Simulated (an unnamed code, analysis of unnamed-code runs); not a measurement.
# Preparing CaC2 (C2/m) as a host crystal, part 2 of 2

Aim: the runs on the perfect crystal CaC2 (C2/m) that a defect calculation needs first.

unnamed code; plane-wave PAW DFT, PBEsol; single point of the host's primitive cell on a dense mesh (the session's first sound run).

So far: The structure; Primitive cell on a dense mesh; Self-consistent run; Defect free supercell relaxed from its symmetric sites.

### Step 5. Defect free supercell relaxed from displaced atoms

This step: plane-wave PAW DFT, PBEsol; relaxation of the defect-free supercell from random displacements, a test of the host's stability (unnamed code).

pristine.rattled/input.yaml

```yaml
crystal:
  lattice:
    - [-9.2057208918, 3.7776557817, 7.0250657923]
    - [4.9358959638, -3.7776557817, 7.0311903284]
    - [9.2057208918, 3.7776557817, -7.0250657923]
  atoms:
    - { symbol: Ca, position: [0.1266910306, 0.0263348048, 0.3996437742] }
    - { symbol: Ca, position: [0.1266910306, 0.5263348048, 0.8996437742] }
    - { symbol: Ca, position: [0.3766910306, 0.2763348048, 0.8996437742] }
    - { symbol: Ca, position: [0.3766910306, 0.7763348048, 0.3996437742] }
    - { symbol: Ca, position: [0.6266910306, 0.0263348048, 0.8996437742] }
    - { symbol: Ca, position: [0.6266910306, 0.5263348048, 0.3996437742] }
    - { symbol: Ca, position: [0.8766910306, 0.2763348048, 0.3996437742] }
    - { symbol: Ca, position: [0.8766910306, 0.7763348048, 0.8996437742] }
    - { symbol: Ca, position: [0.1233089694, 0.2236651952, 0.1003562258] }
    - { symbol: Ca, position: [0.1233089694, 0.7236651952, 0.6003562258] }
    - { symbol: Ca, position: [0.3733089694, 0.4736651952, 0.6003562258] }
    - { symbol: Ca, position: [0.3733089694, 0.9736651952, 0.1003562258] }
    - { symbol: Ca, position: [0.6233089694, 0.2236651952, 0.6003562258] }
    - { symbol: Ca, position: [0.6233089694, 0.7236651952, 0.1003562258] }
    - { symbol: Ca, position: [0.8733089694, 0.4736651952, 0.1003562258] }
    - { symbol: Ca, position: [0.8733089694, 0.9736651952, 0.6003562258] }
    - { symbol: C, position: [0.0326918865, 0.0728193956, 0.540127509] }
    - { symbol: C, position: [0.0326918865, 0.5728193956, 0.040127509] }
    - { symbol: C, position: [0.2826918865, 0.3228193956, 0.040127509] }
    - { symbol: C, position: [0.2826918865, 0.8228193956, 0.540127509] }
    - { symbol: C, position: [0.5326918865, 0.0728193956, 0.040127509] }
    - { symbol: C, position: [0.5326918865, 0.5728193956, 0.540127509] }
    - { symbol: C, position: [0.7826918865, 0.3228193956, 0.540127509] }
    - { symbol: C, position: [0.7826918865, 0.8228193956, 0.040127509] }
    - { symbol: C, position: [0.2173081135, 0.1771806044, 0.959872491] }
    - { symbol: C, position: [0.2173081135, 0.6771806044, 0.459872491] }
    - { symbol: C, position: [0.4673081135, 0.4271806044, 0.459872491] }
    - { symbol: C, position: [0.4673081135, 0.9271806044, 0.959872491] }
    - { symbol: C, position: [0.7173081135, 0.1771806044, 0.459872491] }
    - { symbol: C, position: [0.7173081135, 0.6771806044, 0.959872491] }
    - { symbol: C, position: [0.9673081135, 0.4271806044, 0.959872491] }
    - { symbol: C, position: [0.9673081135, 0.9271806044, 0.459872491] }
    - { symbol: C, position: [0.029491356, 0.2549288664, 0.2254375104] }
    - { symbol: C, position: [0.029491356, 0.7549288664, 0.7254375104] }
    - { symbol: C, position: [0.279491356, 0.0049288664, 0.2254375104] }
    - { symbol: C, position: [0.279491356, 0.5049288664, 0.7254375104] }
    - { symbol: C, position: [0.529491356, 0.2549288664, 0.7254375104] }
    - { symbol: C, position: [0.529491356, 0.7549288664, 0.2254375104] }
    - { symbol: C, position: [0.779491356, 0.0049288664, 0.7254375104] }
    - { symbol: C, position: [0.779491356, 0.5049288664, 0.2254375104] }
    - { symbol: C, position: [0.220508644, 0.4950711336, 0.7745624896] }
    - { symbol: C, position: [0.220508644, 0.9950711336, 0.2745624896] }
    - { symbol: C, position: [0.470508644, 0.2450711336, 0.7745624896] }
    - { symbol: C, position: [0.470508644, 0.7450711336, 0.2745624896] }
    - { symbol: C, position: [0.720508644, 0.4950711336, 0.2745624896] }
    - { symbol: C, position: [0.720508644, 0.9950711336, 0.7745624896] }
    - { symbol: C, position: [0.970508644, 0.2450711336, 0.2745624896] }
    - { symbol: C, position: [0.970508644, 0.7450711336, 0.7745624896] }
basis:
  ecutwfc: 280
  xc_grid: 2
hamiltonian:
  xc: pbesol
kpoints:
  mp_grid: { grid: [1, 1, 1] }
scf:
  occupations: { method: fermi_dirac, width: 0.01 }
  max_iter: 80
output:
  forces: true
relax:
  f_tol: 0.01
  max_steps: 120
  random_displacement: { amplitude: 0.08, seed: 57 }
checkpoint:
  write: "../pristine.rattled.run"
  compress: false
  write_wavefunctions: false
  write_every: 100000
```

Command:

```console
$ dft run input.yaml --threads 4 --pin off --max-ram 7536MiB --backend cpu --events-out ev --progress --plain --runs-dir out
```

Numbers of over 12 decimals in the logs are rounded to 6 here.

The program printed:

```text
[...]
Crystal: 48 atoms, lattice volume = 751.014 Å³
Basis set: ecut = 280 eV, 8015 PW (Γ), exchange–correlation on 144×108×144 points (8 copies of the dense FFT grid, shifted against one another)
Bands: 192, of which v1, the nominal top of the filled ones, is band 144 counted from 1 (143 counted from 0)
Symmetry: 1 space group operations
k-points: 1
[...]
SCF iter   1: F=—  HF=-36577.017769 eV  |F-HF|=—  |Δ(HF+E_count)|=         —  Δρ=1.27e-2  dr2=8.24e-1  ethr=1.77e-3  ⟨swp⟩=5.0  Hψ=694  notcnv=0  defer=34
[...]
SCF iter   6: F=-36576.835498 eV  HF=-36576.835498 eV  |F-HF|=9.86e-8  |Δ(HF+E_count)|=   3.51e-6  Δρ=1.01e-5  dr2=9.54e-7  ethr=8.68e-10  ⟨swp⟩=4.0  Hψ=548  notcnv=0
SCF 1 converged in 6 iterations: F = -36576.835498 eV  dr2 = 9.54e-7
[...]
relax step   1: F+E_penalty+E_count = -36576.83549828 eV  Δ(F+E_penalty+E_count) = +0.000e0 eV  max|allowed force component| = 9.581e0 eV/Å  Δτ_max = 0.0000 Å  (6 SCF iters, dr2 threshold 2.50e-6 eV, accepted)
[...]
relax step   2: F+E_penalty+E_count = -36581.23052894 eV  Δ(F+E_penalty+E_count) = -4.395e0 eV  max|allowed force component| = 1.757e0 eV/Å  Δτ_max = 0.1923 Å  (6 SCF iters, dr2 threshold 1.00e-4 eV, accepted)
relax step   3: F+E_penalty+E_count = -36581.95488310 eV  Δ(F+E_penalty+E_count) = -7.244e-1 eV  max|allowed force component| = 3.266e-2 eV/Å  Δτ_max = 0.1142 Å  (6 SCF iters, dr2 threshold 1.00e-4 eV, accepted)
relax step   4: F+E_penalty+E_count = -36581.95491139 eV  Δ(F+E_penalty+E_count) = -2.829e-5 eV  max|allowed force component| = 3.315e-2 eV/Å  Δτ_max = 0.0000 Å  (5 SCF iters, accepted)
SCF iter   1: F=—  HF=-36581.955361 eV  |F-HF|=—  |Δ(HF+E_count)|=         —  Δρ=9.72e-4  dr2=3.74e-3  ethr=1.31e-5  ⟨swp⟩=3.0  Hψ=349  notcnv=0  defer=43
[...]
SCF iter   7: F=-36581.956203 eV  HF=-36581.956203 eV  |F-HF|=1.03e-9  |Δ(HF+E_count)|=   3.17e-8  Δρ=1.99e-6  dr2=2.91e-8  ethr=3.47e-11  ⟨swp⟩=4.0  Hψ=517  notcnv=0
SCF 5 converged in 7 iterations: F = -36581.956203 eV  dr2 = 2.91e-8
relax step   5: F+E_penalty+E_count = -36581.95620314 eV  Δ(F+E_penalty+E_count) = -1.292e-3 eV  max|allowed force component| = 2.346e-3 eV/Å  Δτ_max = 0.0097 Å  (7 SCF iters, accepted)
SCF converged after 7 iterations
Free energy (F): -36581.956203 eV
[...]
Internal energy: -36581.956203 eV  (E = F + TS)
E sigma→0 (E₀):  -36581.956203 eV
Fermi energy:    5.957753 eV
[...]
--- Forces (eV/Å), atoms counted from 1 ---
  atom   1  Ca    -0.00082260    -0.00025573    -0.00155218
  atom   2  Ca    -0.00147054     0.00044735    -0.00218148
  atom   3  Ca    -0.00089347     0.00039618    -0.00200713
  atom   4  Ca    -0.00072477    -0.00000592    -0.00150625
  atom   5  Ca    -0.00045299     0.00093725    -0.00165933
  atom   6  Ca    -0.00082540     0.00020894    -0.00233306
  atom   7  Ca    -0.00065234     0.00069093    -0.00225984
  atom   8  Ca    -0.00096819    -0.00063606    -0.00179149
  atom   9  Ca     0.00058461    -0.00011457     0.00143492
  atom  10  Ca     0.00096628     0.00039701     0.00136727
  atom  11  Ca     0.00103298    -0.00004557     0.00178575
  atom  12  Ca     0.00024423    -0.00024754     0.00062161
  atom  13  Ca     0.00135050    -0.00015897     0.00212093
  atom  14  Ca     0.00099743    -0.00028048     0.00130755
  atom  15  Ca     0.00058618    -0.00018402     0.00234722
  atom  16  Ca     0.00092144    -0.00003026     0.00185718
  atom  17  C      0.00018893     0.00041938    -0.00095185
  atom  18  C     -0.00039739    -0.00028257     0.00038318
  atom  19  C     -0.00041014    -0.00008617    -0.00116314
  atom  20  C     -0.00016129    -0.00008415     0.00059809
  atom  21  C     -0.00010310    -0.00086076    -0.00055277
  atom  22  C      0.00067418    -0.00076624    -0.00036676
  atom  23  C      0.00018827    -0.00035639     0.00042689
  atom  24  C      0.00092709    -0.00031513    -0.00118063
  atom  25  C      0.00036649     0.00055430     0.00040023
  atom  26  C      0.00007304    -0.00002643     0.00004250
  atom  27  C      0.00051614     0.00002268    -0.00052242
  atom  28  C      0.00026659     0.00021985     0.00076987
  atom  29  C     -0.00057828    -0.00038602    -0.00008503
  atom  30  C     -0.00019565     0.00011848     0.00082941
  atom  31  C      0.00048564     0.00012853     0.00035277
  atom  32  C     -0.00075769     0.00109874     0.00092947
  atom  33  C     -0.00056260    -0.00020620     0.00125077
  atom  34  C     -0.00070705    -0.00024074     0.00018317
  atom  35  C     -0.00104688    -0.00024189    -0.00011986
  atom  36  C     -0.00060709     0.00006931     0.00086415
  atom  37  C     -0.00125589     0.00056585     0.00020098
  atom  38  C     -0.00102130    -0.00002515     0.00111114
  atom  39  C     -0.00120923    -0.00009637     0.00107057
  atom  40  C     -0.00108977     0.00030486     0.00088465
  atom  41  C     -0.00079286    -0.00000814    -0.00107461
  atom  42  C      0.00123888    -0.00068943     0.00056238
  atom  43  C      0.00087054    -0.00010490    -0.00040299
  atom  44  C      0.00070542     0.00031414    -0.00085366
  atom  45  C      0.00005268     0.00039024    -0.00080408
  atom  46  C      0.00207961    -0.00017944     0.00059253
  atom  47  C      0.00138359    -0.00027620    -0.00094629
  atom  48  C      0.00095149    -0.00008530     0.00009211
  max |Σ_I F_I| component: 7.25e-5 eV/Å
--- Relaxed structure (5 steps of the walk, 5 accepted, 0 SCFs on fresh bases) ---
  F+E_penalty+E_count = -36581.95620314 eV   max|allowed force component| = 2.346e-3 eV/Å
  atoms:
    - { symbol: Ca, position: [0.127838, 0.028545, 0.401286] }
    - { symbol: Ca, position: [0.127880, 0.528708, 0.901375] }
    - { symbol: Ca, position: [0.377852, 0.278673, 0.901285] }
    - { symbol: Ca, position: [0.377846, 0.778524, 0.401350] }
    - { symbol: Ca, position: [0.627808, 0.028529, 0.901251] }
    - { symbol: Ca, position: [0.627893, 0.528697, 0.401368] }
    - { symbol: Ca, position: [0.877876, 0.278699, 0.401300] }
    - { symbol: Ca, position: [0.877896, 0.778557, 0.901385] }
    - { symbol: Ca, position: [0.124211, 0.224033, 0.100459] }
    - { symbol: Ca, position: [0.124132, 0.724135, 0.600461] }
    - { symbol: Ca, position: [0.374140, 0.473999, 0.600442] }
    - { symbol: Ca, position: [0.374249, 0.974199, 0.100527] }
    - { symbol: Ca, position: [0.624193, 0.224005, 0.600459] }
    - { symbol: Ca, position: [0.624136, 0.724116, 0.100457] }
    - { symbol: Ca, position: [0.874120, 0.473985, 0.100452] }
    - { symbol: Ca, position: [0.874201, 0.974129, 0.600483] }
    - { symbol: C, position: [0.033691, 0.074520, 0.541266] }
    - { symbol: C, position: [0.033699, 0.574368, 0.041353] }
    - { symbol: C, position: [0.283758, 0.324539, 0.041331] }
    - { symbol: C, position: [0.283628, 0.824360, 0.541293] }
    - { symbol: C, position: [0.533746, 0.074506, 0.041337] }
    - { symbol: C, position: [0.533766, 0.574391, 0.541367] }
    - { symbol: C, position: [0.783769, 0.324525, 0.541359] }
    - { symbol: C, position: [0.783696, 0.824380, 0.041287] }
    - { symbol: C, position: [0.218347, 0.178325, 0.960458] }
    - { symbol: C, position: [0.218278, 0.678151, 0.460456] }
    - { symbol: C, position: [0.468351, 0.428181, 0.460470] }
    - { symbol: C, position: [0.468317, 0.928290, 0.960460] }
    - { symbol: C, position: [0.718405, 0.178312, 0.460544] }
    - { symbol: C, position: [0.718276, 0.678159, 0.960460] }
    - { symbol: C, position: [0.968305, 0.428159, 0.960471] }
    - { symbol: C, position: [0.968253, 0.928298, 0.460423] }
    - { symbol: C, position: [0.030696, 0.256320, 0.226268] }
    - { symbol: C, position: [0.030744, 0.756583, 0.726390] }
    - { symbol: C, position: [0.280755, 0.006497, 0.226369] }
    - { symbol: C, position: [0.280648, 0.506439, 0.726282] }
    - { symbol: C, position: [0.530661, 0.256380, 0.726260] }
    - { symbol: C, position: [0.530705, 0.756549, 0.226360] }
    - { symbol: C, position: [0.780752, 0.006438, 0.726370] }
    - { symbol: C, position: [0.780647, 0.506456, 0.226289] }
    - { symbol: C, position: [0.221357, 0.496396, 0.775528] }
    - { symbol: C, position: [0.221360, 0.996078, 0.275480] }
    - { symbol: C, position: [0.471313, 0.246184, 0.775435] }
    - { symbol: C, position: [0.471330, 0.746282, 0.275501] }
    - { symbol: C, position: [0.721323, 0.496350, 0.275495] }
    - { symbol: C, position: [0.721267, 0.996054, 0.775393] }
    - { symbol: C, position: [0.971315, 0.246196, 0.275416] }
    - { symbol: C, position: [0.971371, 0.746248, 0.775529] }
```

It took 4.1 s on 4 threads of Intel Xeon 6975P-C (Granite Rapids), shared host; peak memory 0.68 GiB.

The steps of the relaxation:

```tsv
step	energy less that of the first step (eV)	largest force component (eV/Å)
1	0.0000	9.5811
2	-4.3950	1.7575
3	-5.1194	0.0327
4	-5.1194	0.0331
5	-5.1207	0.0023
```

The atoms that moved most (Å, from the sites as typed, ahead of the random displacement, the mean shift of all atoms taken out):

```tsv
atom	dx	dy	dz	length
Ca2	0.011	0.000	0.003	0.011
Ca13	-0.011	0.000	-0.002	0.011
Ca9	-0.011	0.000	-0.002	0.011
Ca6	0.011	0.000	0.003	0.011
Ca11	-0.011	0.000	-0.003	0.011
Ca15	-0.011	0.000	-0.003	0.011
Ca7	0.010	0.000	0.003	0.011
Ca3	0.010	0.000	0.003	0.011
```

The relaxation ends 107 meV an atom lower than the displaced start, with a largest force component of 0.0023 eV/Å.

### Step 6. Results

```yaml
supercell_relaxed_in_its_symmetry_less_the_displaced_and_relaxed_one: 0.000 eV
energy_an_atom_at_the_zone_centre_alone_less_that_on_the_dense_mesh: 0.005 eV
```

In words: Step 4: First to last step the energy falls by 0.020 eV; the largest move, 0.011 Å, is that of Ca8 and 15 other atoms alike. Step 5: The energy fell by 5.121 eV from the randomly displaced start; against the sites as typed, Ca2 ends farthest off, by 0.01 Å, once the mean shift is taken out. The displaced cell ends within 0.01 eV of the symmetric one relaxed in its symmetry, so no lower structure shows in this supercell. All at zero temperature.

[Logs are printed without paths, hosts, clocks, repeated set-up lines and the standing remarks that a program may print on its own settings, such as how far it seeks lower states.]

[Hosts, paths, dates, database ids (printed as entryN), source tags and the programs' standing remarks are cut or masked in the printed files.]

[Runs of the host that timed out are not shown.]

[For some hosts the program warned that the k-mesh of the response run may be too coarse for force constants and the static dielectric constant; such warnings are not always shown.]
